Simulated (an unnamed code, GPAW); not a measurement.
# Polarisability and absorbance of two-dimensional SnSeS (model structure), part 2 of 2

A sheet has no bulk dielectric constant, so the results for SnSeS (model structure) are given per area. The structure is a model built here, which may or may not match a known phase. The cell is first relaxed with the unnamed code.

GPAW 26.7.0; DFT, RPBE, plane-wave PAW (GPAW data sets), scalar-relativistic, RPA, optical limit.

So far: The starting structure; Relaxation.

**3. Ground state**

First the ground state: is it a metal or has it a gap?

This step: DFT, RPBE, plane-wave PAW (GPAW data sets), scalar-relativistic, ground state (GPAW 26.7.0).

The cell differs from the one that the last finished run ended in (c 29.694 → 19.056 Å).

gs.py

```python
from ase import Atoms
from ase.dft.bandgap import bandgap
from gpaw import GPAW, PW, FermiDirac

atoms = Atoms(['Sn', 'Se', 'S'],
              cell=[[3.827471736887, 0.000000000029, 0.000000000000],
                    [-1.913735868468, 3.314687756397, 0.000000000000],
                    [0.000000000000, 0.000000000000, 19.055728000000]],
              scaled_positions=[[0.000000000000, 1.000000000000, 0.504143194300],
                                [0.333333333333, 0.666666666667, 0.419266005100],
                                [0.666666666667, 0.333333333333, 0.580733994900]],
              pbc=[True, True, False])
atoms.calc = GPAW(mode=PW(500), xc='RPBE', kpts={'size': (7, 7, 1), 'gamma': True},
                  occupations=FermiDirac(0.05), maxiter=150, txt='gs.txt')
print('energy (eV)', atoms.get_potential_energy())
print('Fermi level (eV)', atoms.calc.get_fermi_level())
print('valence electrons', atoms.calc.get_number_of_electrons())
print('gap (eV)', bandgap(atoms.calc, output=None)[0])
print('direct gap (eV)', bandgap(atoms.calc, direct=True, output=None)[0])
atoms.calc.write('gs.gpw')
```

Launch:

```bash
$ OMP_NUM_THREADS=1 python gs.py
```

Numbers of over 12 decimals in the logs are rounded to 6 here.

Output:

```text
__  _  _
 | _ |_)|_||  |
 |__||  | ||/\| - 26.7.0

Versions:
  Python: 3.12.14
  ASE:    3.29.0
  Numpy:  2.5.5
  Scipy:  1.18.1
  Libxc:  7.0.0

Input parameters:
  mode=PW(ecut=500.0),
  kpts=MonkhorstPack(size=(7, 7, 1), gamma=True),
  maxiter=150,
  occupations=Occupations(name='fermi-dirac', width=0.05, fixmagmom=False),
  xc=XC(name='RPBE')

Diagonalizing LCAO Hamiltonian
Converting LCAO to pw mode

                S
         Sn

            Se

Atoms  # Å, Bohr magnetons
|   | symbol |         x |        y |         z |    initial magnetic moments |
| 0 |     Sn | -1.913736 | 3.314688 |  9.606816 | ( 0.0000,  0.0000,  0.0000) |
| 1 |     Se | -0.000000 | 2.209792 |  7.989419 | ( 0.0000,  0.0000,  0.0000) |
| 2 |      S |  1.913736 | 1.104896 | 11.066309 | ( 0.0000,  0.0000,  0.0000) |

Unit cell  # Å
| periodic |         x |        y |         z |   lengths |     angles |
|      yes |  3.827472 | 0.000000 |  0.000000 |  3.827472 |  90.000000 |
|      yes | -1.913736 | 3.314688 |  0.000000 |  3.827472 |  90.000000 |
|       no |  0.000000 | 0.000000 | 19.055728 | 19.055728 | 120.000000 |

Number of symmetries: 6
Symmetry operations  # r_c * U_cc + t_c -> r_c
|   | kind |            matrix            |
| 0 |  σ   |  1, 1, 0,  0,-1, 0,  0, 0, 1 |
| 1 |  E   |  1, 0, 0,  0, 1, 0,  0, 0, 1 |
| 2 |  C3  |  0, 1, 0, -1,-1, 0,  0, 0, 1 |
| 3 |  σ   |  0,-1, 0, -1, 0, 0,  0, 0, 1 |
| 4 |  σ   | -1, 0, 0,  1, 1, 0,  0, 0, 1 |
| 5 |  C3  | -1,-1, 0,  1, 0, 0,  0, 0, 1 |

BZ-sampling:
  Number of BZ points: 49
  Number of IBZ points: 8

  Monkhorst-Pack size: [7, 7, 1]
  Monkhorst-Pack shift: [0, 0, 0]

K-points  # in reciprocal-cell coordinates
|   |                                coordinates |     weight |
| 0 | (  0.00000000,   0.00000000,   0.00000000) | 0.02040816 |
| 1 | (  0.14285714,   0.00000000,   0.00000000) | 0.12244898 |
| 2 | (  0.28571429,  -0.14285714,   0.00000000) | 0.12244898 |
| 3 | (  0.28571429,   0.00000000,   0.00000000) | 0.12244898 |
| 4 | (  0.42857143,  -0.14285714,   0.00000000) | 0.24489796 |
| 5 | (  0.42857143,   0.00000000,   0.00000000) | 0.12244898 |
| 6 | (  0.42857143,   0.28571429,   0.00000000) | 0.12244898 |
| 7 | (  0.42857143,   0.42857143,   0.00000000) | 0.12244898 |

Plane wave coefficients: 6167
Cutoff: 500.0 eV

Spin-components: 1 (collinear spins)
Bands:           17
Projectors:      16
Spin-degeneracy: 2
Datatype:        complex128

Parallelization:
  kpt:    1
  domain: 1
  band:   1

Density:
  Valence electrons: 26.0
  Components: 1
  Grid points: [ 20  20 100]
  Charge: 0.0  # |e|

Potential:
  Grid points: [ 20  20 100]

species:
  Sn:
    name:    Tin
    id:
    Z:       50.0
    valence: 14
    core:    36
    charge:  0.0  # [|e|]
    compensation charges:
      type: gauss
      rc: 0.38  # [Å]
      lmax: 2
    cutoffs:
      filter: 2.23  # [Å]
      core: 2.35  # [Å]
    projectors
    | kind |    occ | energy [eV] | rcut [Å] |
    |   5s |  2.000 |     -10.465 |    1.201 |
    |   5p |  2.000 |      -3.644 |    1.270 |
    |   4d | 10.000 |     -25.852 |    1.185 |
    |    s |        |      16.747 |    1.201 |
    |    p |        |      23.567 |    1.270 |
    |    d |        |       1.359 |    1.185 |

    Using partial waves for Sn as LCAO basis

  Se:
    name:    Selenium
    id:
    Z:       34.0
    valence: 6
    core:    28
    charge:  0.0  # [|e|]
    compensation charges:
      type: gauss
      rc: 0.27  # [Å]
      lmax: 2
    cutoffs:
      filter: 1.77  # [Å]
      core: 2.67  # [Å]
    projectors
    | kind |    occ | energy [eV] | rcut [Å] |
    |   4s |  2.000 |     -17.221 |    0.847 |
    |   4p |  4.000 |      -6.481 |    1.005 |
    |    s |        |       9.991 |    0.847 |
    |    p |        |      20.730 |    1.005 |
    |    d |        |       0.000 |    0.847 |

    Using partial waves for Se as LCAO basis

  S:
    name:    Sulfur
    id:
    Z:       16.0
    valence: 6
    core:    10
    charge:  0.0  # [|e|]
    compensation charges:
      type: gauss
      rc: 0.24  # [Å]
      lmax: 2
    cutoffs:
      filter: 1.77  # [Å]
      core: 1.66  # [Å]
    projectors
    | kind |    occ | energy [eV] | rcut [Å] |
    |   3s |  2.000 |     -17.247 |    0.974 |
    |   3p |  4.000 |      -6.991 |    0.979 |
    |    s |        |       9.964 |    0.974 |
    |    p |        |      20.220 |    0.979 |
    |    d |        |       0.000 |    0.900 |

    Using partial waves for S as LCAO basis

Reference energy: -244990.902330  # eV

eigensolver:
  PPCG
  Converge bands: occupied
  niter=2

density mixing:
  MSR1-Mixer
  Pratt-step length: 0.05
  Maximum mixing coefficient: 0.75
  Old densities: 10
  SVD Regularization: 0.005
  Good broyden scale: 1.0
  Trust region scale: 1.0
  Backstep threshold: 4.0
  History deletion threshold: 6.0
  Fourier metric: weight=20.0, sigma=0.015

occupation numbers:
  Fermi-Dirac:
    width: 0.0500  # eV

poisson solver:
  ecut: 4000.0  # eV

xc functional:
  name: RPBE with 2 nearest neighbor stencil

convergence criteria:
- Maximum [total energy] change in last 3 cyles: 0.0005 eV / valence electron
- Maximum integral of absolute [dens]ity change: 0.0001 electrons / valence electron
- Maximum integral of absolute [eigenst]ate change: 4e-08 eV^2 / valence electron
maximum number of iterations: 150

SCF iterations
|iter     |      energy | eigst |  dens |
|iter:   1||  -12.153070 | +0.12 |       |
|iter:   2||  -12.072619 | -1.62 | -1.16 |
|iter:   3||  -11.833353 | -1.62 | -1.20 |
|iter:   4||  -11.867288 | -1.68 | -1.59 |
|iter:   5||  -11.802061 | -2.12 | -1.69 |
|iter:   6||  -11.800667 | -3.64 | -2.09 |
|iter:   7||  -11.800626c| -4.05 | -2.62 |
|iter:   8||  -11.800651c| -5.24 | -3.28 |
|iter:   9||  -11.800656c| -6.01 | -3.78 |
|iter:  10||  -11.800657c| -6.79 | -4.39c|
|iter:  11||  -11.800657c| -7.63c| -5.00c|

Converged in 11 steps
Energy contributions relative to reference atoms: (reference = -244990.902330)

Energy contributions:
  Kinetic:          17.906536
  Coulomb:         -17.220475
  Zero:             -0.007077
  External:          0.000000
  Xc:              -12.479639
  Entropy:          -0.000003
  Spinorbit:         0.000000
  ----------------------------
  Free energy:     -11.800658
  Extrapolated:    -11.800657

dipole moment: (-6.837155, -10.714313, -0.032923)  # |e|*Ang

Fermi level: -2.313
Eigenvalues  # (at kpt = [0.000, 0.000, 0.000])
| band index |      eig [eV] | occ [0-2] |
|          0 |       -23.993 |     2.000 |
|        ... |               |           |
|          5 |       -16.097 |     2.000 |
|          6 |       -14.697 |     2.000 |
|          7 |        -8.081 |     2.000 |
|          8 |        -3.814 |     2.000 |
|          9 |        -3.748 |     2.000 |
|         10 |        -3.748 |     2.000 |
|         11 |        -2.883 |     2.000 |
|         12 |        -2.883 |     2.000 |
|         13 |        -1.241 |     0.000 |
|         14 |         0.443 |     0.000 |
|         15 |         1.917 |     0.000 |
|         16 |         1.917 |     0.000 |

Gap: 1.144 eV
Transition (v -> c):
  (s=0, k=0, n=12, [0.00, 0.00, 0.00]) -> (s=0, k=5, n=13, [0.43, 0.00, 0.00])
Direct/indirect transitions are different
Direct gap: 1.479 eV
Transition at: (s=0, k=5, n=12, [0.43, 0.00, 0.00])
vacuum-level: 3.369  # V

--- standard output ---
energy (eV) -11.800657
Fermi level (eV) -2.313122
valence electrons 26.0
gap (eV) 1.144238
direct gap (eV) 1.479193
```

This step gave:

```
energy                 : -11.80 eV
Fermi energy           : -2.313 eV
gap on the k-mesh      : 1.144 eV
direct gap on the mesh : 1.479 eV
electrons              : 26
```

There is a gap, 1.14 eV on this mesh (points off the mesh can give less), so no carriers' term is needed.

**4. Bands for the response**

The response needs many more empty bands than the density does.

This step: DFT, RPBE, plane-wave PAW (GPAW data sets), scalar-relativistic, bands at fixed density (GPAW 26.7.0).

nscf.py

```python
from ase.dft.bandgap import bandgap
from gpaw import GPAW, FermiDirac

calc = GPAW('gs.gpw').fixed_density(kpts={'size': (18, 18, 1), 'gamma': True}, nbands=58, convergence={'bands': 52},
                                    occupations=FermiDirac(0.001), txt='nscf.txt')
print('gap (eV)', bandgap(calc, output=None)[0])
print('direct gap (eV)', bandgap(calc, direct=True, output=None)[0])
print('top band over the Fermi level (eV)', min(calc.get_eigenvalues(kpt=k)[51] for k in range(len(calc.get_ibz_k_points()))) - calc.get_fermi_level())
calc.write('full.gpw', mode='all')
```

Launch:

```bash
$ OMP_NUM_THREADS=1 python nscf.py
```

Output:

```text
Diagonalizing LCAO Hamiltonian
Converting LCAO to pw mode
convergence criteria:
- Maximum integral of absolute [eigenst]ate change: 4e-08 eV^2 / valence electron
maximum number of iterations: 150

SCF iterations
|iter     |      energy | eigst |  dens |
|iter:   1||             | +3.60 |       |
|iter:   2||             | +2.18 |       |
|iter:   3||             | +1.27 |       |
|iter:   4||             | +0.14 |       |
|iter:   5||             | -0.84 |       |
|iter:   6||             | -1.69 |       |
|iter:   7||             | -2.46 |       |
|iter:   8||             | -3.23 |       |
|iter:   9||             | -3.95 |       |
|iter:  10||             | -4.67 |       |
|iter:  11||             | -5.35 |       |
|iter:  12||             | -6.02 |       |
|iter:  13||             | -6.61 |       |
|iter:  14||             | -7.05 |       |
|iter:  15||             | -7.40c|       |
SCF steps: 15
  __  _  _
 | _ |_)|_||  |
 |__||  | ||/\| - 26.7.0

Versions:
  Python: 3.12.14
  ASE:    3.29.0
  Numpy:  2.5.5
  Scipy:  1.18.1
  Libxc:  7.0.0

Input parameters:
  mode=PW(ecut=500.0),
  convergence={'bands': 52},
  gpts=array([ 20,  20, 100]),
  kpts=MonkhorstPack(size=(18, 18, 1), gamma=True),
  maxiter=150,
  nbands=58,
  occupations=Occupations(name='fermi-dirac', width=0.001, fixmagmom=False),
  parallel={},
  xc=XC(name='RPBE')

--- standard output ---
gap (eV) 1.051730
direct gap (eV) 1.408405
top band over the Fermi level (eV) 18.160061
```

Numbers from this step:

```
gap on the k-mesh      : 1.052 eV
direct gap on the mesh : 1.408 eV
```

**5. Dielectric function, RPA**

Transitions between filled and empty bands, summed over the zone, give the optical response, so mesh, band count and broadening shape it.

The induced potential is part of this response.

This step: DFT, RPBE, plane-wave PAW (GPAW data sets), scalar-relativistic, RPA, optical limit (GPAW 26.7.0).

df.py

```python
from gpaw.response.df import DielectricFunction

df = DielectricFunction('full.gpw', frequencies={'type': 'nonlinear', 'domega0': 0.03, 'omega2': 8},
                        ecut=50,
                        eta=0.1,
                        nbands=52,
                        truncation='2D',
                        txt='df.txt')
for direction in ['x', 'z']:
    df.get_polarizability(xc='RPA', direction=direction, filename=f'df_{direction}.csv')
```

Launch:

```bash
$ OMP_NUM_THREADS=1 python df.py
```

Output:

```text
Using integrator: PointIntegrator
NonLinearFrequencyDescriptor(from 0.000 to 41.402 eV, 440 points)
Nonperiodic BCs:  [False False  True]
Using integrator: PointIntegrator
NonLinearFrequencyDescriptor(from 0.000 to 41.402 eV, 440 points)
Nonperiodic BCs:  [False False  True]

Calculating chi0 body with:
    Ground state adapter containing:
    Number of spins: 1
    Number of kpoints: 324
    Number of irreducible kpoints: 37
    Number of completely occupied states: 13
    Number of partially occupied states: 13

    Linear response parametrization:
    q_c: [0.0, 0.0, 0.0]
    Number of frequency points: 440
    Planewave cutoff: 50.0
    Number of bands: 52
    Number of planewaves: 189
    Broadening (eta): 0.1

Integrating chi0 body.

Symmetries of q_c:
    Direct symmetries (Uq -> q): 6
    Indirect symmetries (TUq -> q): 6
In total 12 allowed symmetries.

37 groups of equivalent kpoints. 88.580247% reduction.

Integral kind: spectral function

Calculating chi0 optical extensions with:
    Ground state adapter containing:
    Number of spins: 1
    Number of kpoints: 324
    Number of irreducible kpoints: 37
    Number of completely occupied states: 13
    Number of partially occupied states: 13

    Linear response parametrization:
    Number of frequency points: 440
    Planewave cutoff: 50.0
    Number of bands: 52
    Number of planewaves: 189
    Broadening (eta): 0.1
Integrating chi0 head and wings.

Symmetries of q_c:
    Direct symmetries (Uq -> q): 6
    Indirect symmetries (TUq -> q): 6
In total 12 allowed symmetries.

37 groups of equivalent kpoints. 88.580247% reduction.

Integral kind: spectral function wings
```

Read-outs, printed or worked out from the files:

```
static polarisability along x : 3.792 Å
strongest absorbance peak     : 4.899 eV
peak absorbance               : 17.54 %
```

The absorbance of the free sheet, E ∥ x has structure finer than the step of the table below, so its rows give means over 0.5 eV, whole bins alone (the curve runs from 0 to 18.0 eV). Peaks (eV: height): 3.68: 14.8, 4.89: 17.5, 6.66: 16.0, 8.96: 9.07.

Values under the direct gap are tails of Lorentzian lines. Absorbance of the free sheet, E ∥ x against photon energy; means over each step:

```tsv
photon energy (eV)	absorbance of the free sheet, E ∥ x (%)
0.5	0.0119
1.0	0.0704
1.5	0.677
2.0	1.80
2.5	2.96
3.0	4.41
3.5	11.2
4.0	11.2
4.5	13.2
5.0	14.8
5.5	12.0
6.0	11.8
6.5	14.4
7.0	10.00
7.5	5.99
8.0	4.57
8.5	7.01
9.0	8.77
9.5	6.75
10.0	6.11
10.5	4.74
11.0	4.52
11.5	4.55
12.0	4.17
12.5	4.03
13.0	3.45
13.5	3.36
14.0	3.58
14.5	3.42
15.0	3.37
15.5	3.10
16.0	2.69
16.5	2.23
17.0	1.98
17.5	2.03
```

The Im polarisability per area has structure finer than the step of the table below, so its rows give means over 0.5 eV, whole bins alone (the curve runs from 0 to 18.0 eV). Peaks (eV: height): E ∥ x 3.68: 7.47, 4.89: 6.90, 6.66: 4.54, 8.70: 1.79.

Values under the direct gap are tails of Lorentzian lines. Table of Im polarisability per area by photon energy; means over each step:

```tsv
photon energy (eV)	E ∥ x (Å)	E ∥ z (Å)
0.5	0.0341	2.0e-4
1.0	0.105	4.2e-4
1.5	0.683	6.9e-4
2.0	1.43	0.00114
2.5	1.91	0.00350
3.0	2.42	0.0106
3.5	5.68	0.00939
4.0	4.99	0.0102
4.5	5.35	0.00746
5.0	5.57	0.0192
5.5	3.91	0.0333
6.0	3.50	0.0300
6.5	4.08	0.0341
7.0	2.53	0.0557
7.5	1.35	0.0862
8.0	0.943	0.117
8.5	1.39	0.142
9.0	1.68	0.164
9.5	1.20	0.179
10.0	1.03	0.118
10.5	0.746	0.128
11.0	0.676	0.129
11.5	0.651	0.138
12.0	0.570	0.174
12.5	0.529	0.192
13.0	0.433	0.217
13.5	0.405	0.320
14.0	0.417	0.391
14.5	0.384	0.346
15.0	0.366	0.388
15.5	0.325	0.474
16.0	0.272	0.570
16.5	0.217	0.744
17.0	0.187	0.948
17.5	0.186	1.09
```

Table of Re polarisability per area by photon energy:

```tsv
photon energy (eV)	E ∥ x (Å)	E ∥ z (Å)
0.0	3.79	0.383
0.5	3.87	0.383
1.0	4.16	0.385
1.5	4.84	0.388
2.0	4.66	0.392
2.5	4.86	0.399
3.0	4.67	0.404
3.5	6.01	0.404
4.0	2.19	0.410
4.5	2.25	0.422
5.0	-1.45	0.445
5.5	-0.624	0.446
6.0	-0.198	0.446
6.5	-0.842	0.470
7.0	-2.53	0.495
7.5	-1.97	0.512
8.0	-1.15	0.521
8.5	-0.344	0.489
9.0	-1.02	0.487
9.5	-1.17	0.419
10.0	-1.27	0.459
10.5	-0.957	0.479
11.0	-0.825	0.508
11.5	-0.794	0.548
12.0	-0.821	0.599
12.5	-0.735	0.587
13.0	-0.711	0.660
13.5	-0.568	0.707
14.0	-0.555	0.619
14.5	-0.564	0.615
15.0	-0.557	0.726
15.5	-0.545	0.722
16.0	-0.533	0.831
16.5	-0.484	0.813
17.0	-0.428	0.777
17.5	-0.350	0.590
18.0	-0.347	0.417
```

**6. Outcome**

```json
{
  "static polarisability along x": "3.79 Å",
  "strongest absorbance peak": "4.90 eV",
  "peak absorbance": "17.5 %"
}
```

At this level (RPBE, RPA) the SnSeS sheet has a static in-plane polarisability of 3.79 Å and absorbs 1.9 % of green light at normal incidence. In the base run the highest peak of the absorbance is 17.5 % of normally incident light, at 4.90 eV (E ∥ x, up to 18 eV). On the mesh the gap is 1.05 eV and the least direct gap 1.41 eV, so on this mesh the band edges lie at different points. Excitons and phonon-assisted transitions are missing; RPBE gaps are as a rule too small, which pulls the onset down and the polarisability up. Spin-orbit coupling is left out although heavy atoms are present. The sum runs over mesh points, so small or evenly spaced maxima can still be ripples of the mesh. The curves end at 18 eV, about where the summed bands run out. GPAW gives the polarisability directly, with the Coulomb interaction cut off across the sheet.

[Machine, clock and banner lines and Python warnings are left out of the logs.]

[Logs are printed without paths, hosts, clocks, repeated set-up lines and the standing remarks that a program may print on its own settings, such as how far it seeks lower states.]

[Hosts, paths, dates, database ids (printed as entryN), source tags and the programs' standing remarks are cut or masked in the printed files.]
